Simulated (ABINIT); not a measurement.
An input for ABINIT 10.8.3.22 (patched build) (Ba2H3I (P-3m1)):

```
acell 3*1.0 Angstrom
rprim 
  4.536403231722 0.000000000020 0.000000000000
  -2.268201615878 3.928640440471 0.000000000000
  0.000000000000 0.000000000000 8.119554120000
ntypat 3
znucl 56 1 53
natom 6
typat 1 1 2 2 2 3
xred 
  0.666666666667 0.333333333333 0.684719380000
  0.333333333333 0.666666666667 0.315280620000
  0.666666666667 0.333333333333 0.356100520000
  0.333333333333 0.666666666667 0.643899480000
  0.000000000000 0.000000000000 0.500000000000
  0.000000000000 0.000000000000 0.000000000000
pp_dirpath "pseudos"
pseudos "Ba.upf, H.upf, I.upf"
ecut 31
ngkpt 3 3 1
nshiftk 1
shiftk 0 0 0
kptopt 1
chksymbreak 0
istwfk *1
occopt 1
irdwfk 1
optdriver 3
nband 167
ecuteps 5
inclvkb 2
awtr 1
symchi 1
gwcalctyp 1
nfreqre 0
nfreqim 4
gwrpacorr 1
indata_prefix "in"
outdata_prefix "out"
tmpdata_prefix "tmp"
```

```sh
abinit run.abi > log
```

Estimate wall time and host memory on 1 MPI rank of Arm Neoverse V2, shared host.

It took 86 s; on shared hardware allow 43 s to 2.9 min. Peak host memory was 0.49 GiB.

[Paths, hosts, dates, memory and timing lines, banners, echoed tables and standing remarks are left out of the program output.]

[Logs are printed without paths, hosts, clocks, repeated set-up lines and the standing remarks that a program may print on its own settings, such as how far it seeks lower states.]

[Runs of the session that timed out or met a known fault of the program may be left out.]

[Hosts, paths, dates, database ids (printed as entryN), source tags and the programs' standing remarks are cut or masked in the printed files.]

[G0W0 gaps are taken among the corrected bands and points alone; a level outside them can change the order at an edge.]

[Where the unnamed code stands beside ABINIT at settings called matched, ABINIT's density can come from a denser mesh and the files from another edition; pairs whose starting gaps differed by over 0.03 eV were left out, so agreement reads better than it is.]
